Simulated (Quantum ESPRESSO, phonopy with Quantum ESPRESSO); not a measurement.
# TbP (Fm-3m): two roads to the force constants

Wanted: force constants of TbP (Fm-3m) by two methods.

Main program and level: Quantum ESPRESSO 7.5; DFT PBEsol, scalar-relativistic, plane waves, PseudoDojo norm-conserving, 4f in core pseudopotentials.

## Step 1: Starting point

Symmetry: Fm-3m, No. 225, cubic system. Conventional cell: a = 5.688 Å, b = 5.688 Å, c = 5.688 Å, α = 90.00°, β = 90.00°, γ = 90.00°. Nearest to Tb lie 6 P at 2.84 Å. Nearest to P lie 6 Tb at 2.84 Å. Farther neighbours are not listed.

## Step 2: A first look

Before anything dear is run, a loose run with smearing shows whether this is a metal and how far the cell is from rest.

The input, probe.in:

```
&control
   calculation = 'scf'
   prefix = 'x'
   outdir = './tmp'
   pseudo_dir = './pseudo'
   tprnfor = .true.
   tstress = .true.
   verbosity = 'high'
/
&system
   ibrav = 2
   celldm(1) = 10.7487622
   nat = 2
   ntyp = 2
   ecutwfc = 42.0
   input_dft = 'pbesol'
   occupations = 'smearing'
   smearing = 'gaussian'
   degauss = 0.01
/
&electrons
   conv_thr = 1.0d-07
   mixing_beta = 0.7
   electron_maxstep = 100
/
ATOMIC_SPECIES
 Tb    158.9254  Tb.upf
 P      30.9738  P.upf
ATOMIC_POSITIONS crystal
 Tb     0.000000000   0.000000000   0.000000000
 P      0.500000000   0.500000000   0.500000000
K_POINTS automatic
 6 6 6 0 0 0
```

Started as:

```bash
$ OMP_NUM_THREADS=1 mpirun -n 4 pw.x -nk 4 -in probe.in > probe.out
```

Output:

```text
[banners, grids, parts of the stress and lines that vanish by symmetry left out]
Program PWSCF v.7.5
     IMPORTANT: XC functional enforced from input :
     Exchange-correlation= PBESOL
                           (   1   4  10   8   0   0   0)
[...]
kinetic-energy cutoff     =      42.0000  Ry
     charge density cutoff     =     168.0000  Ry
     scf convergence threshold =      1.0E-07
[...]
Exchange-correlation= PBESOL
                           (   1   4  10   8   0   0   0)
[...]
48 Sym. Ops., with inversion, found
[...]
(     0          1          0      )
                  (     0          0          1      )
[...]
(  0.0000000  1.0000000  0.0000000 )
                  (  0.0000000  0.0000000  1.0000000 )
[...]
(     1          0         -1      )
[...]
(  0.0000000 -1.0000000  0.0000000 )
[...]
(     0          1         -1      )
                  (     0          1          0      )
[...]
( -1.0000000  0.0000000  0.0000000 )
                  (  0.0000000  1.0000000  0.0000000 )
[...]
number of k points=    16  Gaussian smearing, width (Ry)=  0.0100
[...]
End of self-consistent calculation
[...]
the Fermi energy is     9.4345 ev
!    total energy              =     -99.18387681 Ry
[...]
convergence has been achieved in   8 iterations
[...]
atom    1 type  1   force =    -0.00000000   -0.00000000    0.00000000
     atom    2 type  2   force =     0.00000000    0.00000000    0.00000000
[...]
Total force =     0.000000     Total SCF correction =     0.000000
[...]
total   stress  (Ry/bohr**3)                   (kbar)     P=      -37.46
[...]
XML data file, charge density, pseudopotentials, collected wavefunctions

   JOB DONE.
```

The job ended after 1.9 s (4 MPI ranks of Arm Neoverse V1, shared host; 7 s of CPU time).

Read from the output:

```yaml
volume_per_atom: 23.00 Å³
pressure: -3.746 GPa
gap_on_the_k_mesh: 0 eV
```

No gap opens on this mesh, so smearing is kept; the start stands at -3.7 GPa.

## Step 3: Relaxing the cell and atoms

Frequencies change by per cents with a per cent of volume, so the structure is first brought to rest at this level of theory.

The input, relax.in:

```
&control
   calculation = 'vc-relax'
   prefix = 'x'
   outdir = './tmp'
   pseudo_dir = './pseudo'
   tprnfor = .true.
   tstress = .true.
   forc_conv_thr = 2.0d-05
   etot_conv_thr = 1.0d-07
   nstep = 40
/
&system
   ibrav = 2
   celldm(1) = 10.7487622
   nat = 2
   ntyp = 2
   ecutwfc = 42.0
   input_dft = 'pbesol'
   occupations = 'smearing'
   smearing = 'mv'
   degauss = 0.02
/
&electrons
   conv_thr = 1.0d-11
   mixing_beta = 0.7
   electron_maxstep = 100
/
&ions
/
&cell
   press_conv_thr = 0.1
/
ATOMIC_SPECIES
 Tb    158.9254  Tb.upf
 P      30.9738  P.upf
ATOMIC_POSITIONS crystal
 Tb     0.000000000   0.000000000   0.000000000
 P      0.500000000   0.500000000   0.500000000
K_POINTS automatic
 10 10 10 0 0 0
```

Started as:

```bash
$ OMP_NUM_THREADS=1 mpirun -n 4 pw.x -nk 4 -in relax.in > relax.out
```

Output:

```text
[banners, grids, parts of the stress and lines that vanish by symmetry left out]
[banner, memory and clock lines left out]
Program PWSCF v.7.5

[...]
Exchange-correlation= PBESOL
                           (   1   4  10   8   0   0   0)
[...]
kinetic-energy cutoff     =      42.0000  Ry
     charge density cutoff     =     168.0000  Ry
     scf convergence threshold =      1.0E-11
[...]
energy convergence thresh.=      1.0E-07
     force convergence thresh. =      2.0E-05
     press convergence thresh. =      1.0E-01
     Exchange-correlation= PBESOL
                           (   1   4  10   8   0   0   0)
[...]
48 Sym. Ops., with inversion, found
[...]
number of k points=    47  Marzari-Vanderbilt smearing, width (Ry)=  0.0200
[...]
End of self-consistent calculation
[...]
the Fermi energy is     9.5736 ev
!    total energy              =     -99.18431451 Ry
[...]
convergence has been achieved in  11 iterations
[...]
atom    1 type  1   force =     0.00000000    0.00000000    0.00000000
     atom    2 type  2   force =     0.00000000    0.00000000   -0.00000000
     Total force =     0.000000     Total SCF correction =     0.000000
[...]
total   stress  (Ry/bohr**3)                   (kbar)     P=      -38.08
[...]
number of bfgs steps    =   0
[...]
CELL_PARAMETERS (alat= 10.74876220)
[...]
ATOMIC_POSITIONS (crystal)
Tb               0.0000000000        0.0000000000        0.0000000000
P                0.5000000000        0.5000000000        0.5000000000
[...]
New effective cutoffs (rho, wfc):  169.97   42.55
[...]
End of self-consistent calculation
[...]
the Fermi energy is     9.8038 ev
!    total energy              =     -99.18553433 Ry
[...]
convergence has been achieved in   7 iterations
[...]
atom    1 type  1   force =    -0.00000000   -0.00000000   -0.00000000
     atom    2 type  2   force =     0.00000000    0.00000000    0.00000000
     Total force =     0.000000     Total SCF correction =     0.000000
[...]
total   stress  (Ry/bohr**3)                   (kbar)     P=      -21.59
[...]
number of bfgs steps    =   1
[...]
CELL_PARAMETERS (alat= 10.74876220)
[...]
ATOMIC_POSITIONS (crystal)
Tb               0.0000000000       -0.0000000000        0.0000000000
P                0.5000000000        0.5000000000        0.5000000000
[...]
New effective cutoffs (rho, wfc):  172.82   43.26
[...]
End of self-consistent calculation
[...]
the Fermi energy is    10.1045 ev
!    total energy              =     -99.18606322 Ry
[...]
convergence has been achieved in   7 iterations
[...]
atom    1 type  1   force =    -0.00000000   -0.00000000    0.00000000
     atom    2 type  2   force =    -0.00000000   -0.00000000   -0.00000000
     Total force =     0.000000     Total SCF correction =     0.000000
[...]
total   stress  (Ry/bohr**3)                   (kbar)     P=        1.28
[...]
number of bfgs steps    =   2
[...]
CELL_PARAMETERS (alat= 10.74876220)
[...]
ATOMIC_POSITIONS (crystal)
[...]
New effective cutoffs (rho, wfc):  172.66   43.22
[...]
End of self-consistent calculation
[...]
the Fermi energy is    10.0876 ev
!    total energy              =     -99.18606495 Ry
[...]
convergence has been achieved in   7 iterations
[...]
atom    1 type  1   force =    -0.00000000   -0.00000000   -0.00000000
     atom    2 type  2   force =    -0.00000000   -0.00000000    0.00000000
     Total force =     0.000000     Total SCF correction =     0.000000
[...]
total   stress  (Ry/bohr**3)                   (kbar)     P=       -0.04
[...]
number of bfgs steps    =   3
[...]
small trust_radius: resetting bfgs history
[...]
CELL_PARAMETERS (alat= 10.74876220)
[...]
ATOMIC_POSITIONS (crystal)
[...]
New effective cutoffs (rho, wfc):  172.66   43.22
[...]
End of self-consistent calculation
[...]
the Fermi energy is    10.0879 ev
!    total energy              =     -99.18606496 Ry
[...]
convergence has been achieved in   4 iterations
[...]
atom    1 type  1   force =    -0.00000000   -0.00000000   -0.00000000
     atom    2 type  2   force =     0.00000000    0.00000000    0.00000000
     Total force =     0.000000     Total SCF correction =     0.000000
[...]
total   stress  (Ry/bohr**3)                   (kbar)     P=       -0.02
[...]
bfgs converged in   5 scf cycles and   4 bfgs steps
[...]
End of BFGS Geometry Optimization
     Final enthalpy           =     -99.1860649555 Ry
     File ./tmp/x.bfgs deleted, as requested
[...]
CELL_PARAMETERS (alat= 10.74876220)
[...]
ATOMIC_POSITIONS (crystal)
Tb               0.0000000000       -0.0000000000       -0.0000000000
P                0.5000000000        0.5000000000        0.5000000000
[...]
Final scf calculation at the relaxed structure.
[...]
kinetic-energy cutoff     =      42.0000  Ry
     charge density cutoff     =     168.0000  Ry
     scf convergence threshold =      1.0E-13
[...]
press convergence thresh. =      1.0E-01
     Exchange-correlation= PBESOL
                           (   1   4  10   8   0   0   0)
[...]
48 Sym. Ops., with inversion, found
[...]
number of k points=    47  Marzari-Vanderbilt smearing, width (Ry)=  0.0200
[...]
c_bands:  1 eigenvalues not converged
     c_bands:  1 eigenvalues not converged
[...]
End of self-consistent calculation
[...]
the Fermi energy is    10.0879 ev
!    total energy              =     -99.18572030 Ry
[...]
convergence has been achieved in  12 iterations
[...]
atom    1 type  1   force =    -0.00000000   -0.00000000   -0.00000000
     atom    2 type  2   force =     0.00000000    0.00000000    0.00000000
     Total force =     0.000000     Total SCF correction =     0.000000
[...]
total   stress  (Ry/bohr**3)                   (kbar)     P=       -1.58
[...]
XML data file, charge density, pseudopotentials, collected wavefunctions
```

Wall time 17 s (4 MPI ranks); 66 s of CPU time.

The steps of the relaxation:

| step | energy less that of the first step (eV) | largest force (eV/Å) | pressure (GPa) | volume (Å³) |
| --- | --- | --- | --- | --- |
| 1 | 0.0000 | 0.0000 | -3.81 | 46.01 |
| 2 | -0.0166 | 0.0000 | -2.16 | 45.12 |
| 3 | -0.0238 | 0.0000 | 0.13 | 44.01 |
| 4 | -0.0238 | 0.0000 | 0.00 | 44.07 |
| 5 | -0.0238 | 0.0000 | 0.00 | 44.07 |
| 6 | -0.0191 | 0.0000 | -0.16 | 44.07 |

| conventional cell, symmetrised | before | after | change |
| --- | --- | --- | --- |
| a (Å) | 5.688 | 5.607 | -1.4 % |
| b (Å) | 5.688 | 5.607 | -1.4 % |
| c (Å) | 5.688 | 5.607 | -1.4 % |
| volume (Å³/atom) | 23.00 | 22.03 | -4.2 % |

Final coordinates:

```
Tb P
1.0
    -2.80347    0.00000    2.80347
     0.00000    2.80347    2.80347
    -2.80347    2.80347    0.00000
Tb P
1 1
Direct
  0.00000 0.00000 0.00000
  0.50000 0.50000 0.50000
```

The last row of the table of steps is pw.x's closing run on a basis chosen anew for the final cell, so its energy can jump.

Numbers from this step:

| Quantity | Value |
| --- | --- |
| volume per atom | 22.03 Å³ |
| pressure | -0.158 GPa |

The volume changes by -4.2 % from the cell with which this run began.

## Step 4: Self-consistent run for the response

Perturbation theory inherits every error of the wavefunctions, so the threshold is set near the limit of the arithmetic. Smearing stays on, as the first look found no gap above 0.3 eV.

The input, scf.in:

```
&control
   calculation = 'scf'
   prefix = 'x'
   outdir = './tmp'
   pseudo_dir = './pseudo'
   tprnfor = .true.
   tstress = .true.
/
&system
   ibrav = 2
   celldm(1) = 10.59558015
   nat = 2
   ntyp = 2
   ecutwfc = 42.0
   input_dft = 'pbesol'
   occupations = 'smearing'
   smearing = 'mv'
   degauss = 0.02
/
&electrons
   conv_thr = 1.0d-12
   mixing_beta = 0.7
   electron_maxstep = 100
/
ATOMIC_SPECIES
 Tb    158.9254  Tb.upf
 P      30.9738  P.upf
ATOMIC_POSITIONS crystal
 Tb     0.000000000   0.000000000   0.000000000
 P      0.500000000   0.500000000   0.500000000
K_POINTS automatic
 10 10 10 0 0 0
```

Started as:

```bash
$ OMP_NUM_THREADS=1 mpirun -n 4 pw.x -nk 4 -in scf.in > scf.out
```

Output:

```text
[banners, grids, parts of the stress and lines that vanish by symmetry left out]
[banner, memory and clock lines left out]
Program PWSCF v.7.5

[...]
Exchange-correlation= PBESOL
                           (   1   4  10   8   0   0   0)
[...]
kinetic-energy cutoff     =      42.0000  Ry
     charge density cutoff     =     168.0000  Ry
     scf convergence threshold =      1.0E-12
[...]
Exchange-correlation= PBESOL
                           (   1   4  10   8   0   0   0)
[...]
48 Sym. Ops., with inversion, found
[...]
number of k points=    47  Marzari-Vanderbilt smearing, width (Ry)=  0.0200
[...]
End of self-consistent calculation
[...]
the Fermi energy is    10.0879 ev
!    total energy              =     -99.18572030 Ry
[...]
convergence has been achieved in  15 iterations
[...]
atom    1 type  1   force =     0.00000000    0.00000000    0.00000000
     atom    2 type  2   force =     0.00000000    0.00000000    0.00000000
     Total force =     0.000000     Total SCF correction =     0.000000
[...]
total   stress  (Ry/bohr**3)                   (kbar)     P=       -1.58
[...]
XML data file, charge density, pseudopotentials, collected wavefunctions
```

Wall time 5.2 s (4 MPI ranks); 20 s of CPU time.

The cell stands at -0.16 GPa, close enough for phonons.

[end of part 1 of 4]

[Host names and launcher messages were left out of these logs when they were recorded.]

[Logs are printed without paths, hosts, clocks, repeated set-up lines and the standing remarks that a program may print on its own settings, such as how far it seeks lower states.]

[Hosts, paths, dates, database ids (printed as entryN), source tags and the programs' standing remarks are cut or masked in the printed files.]
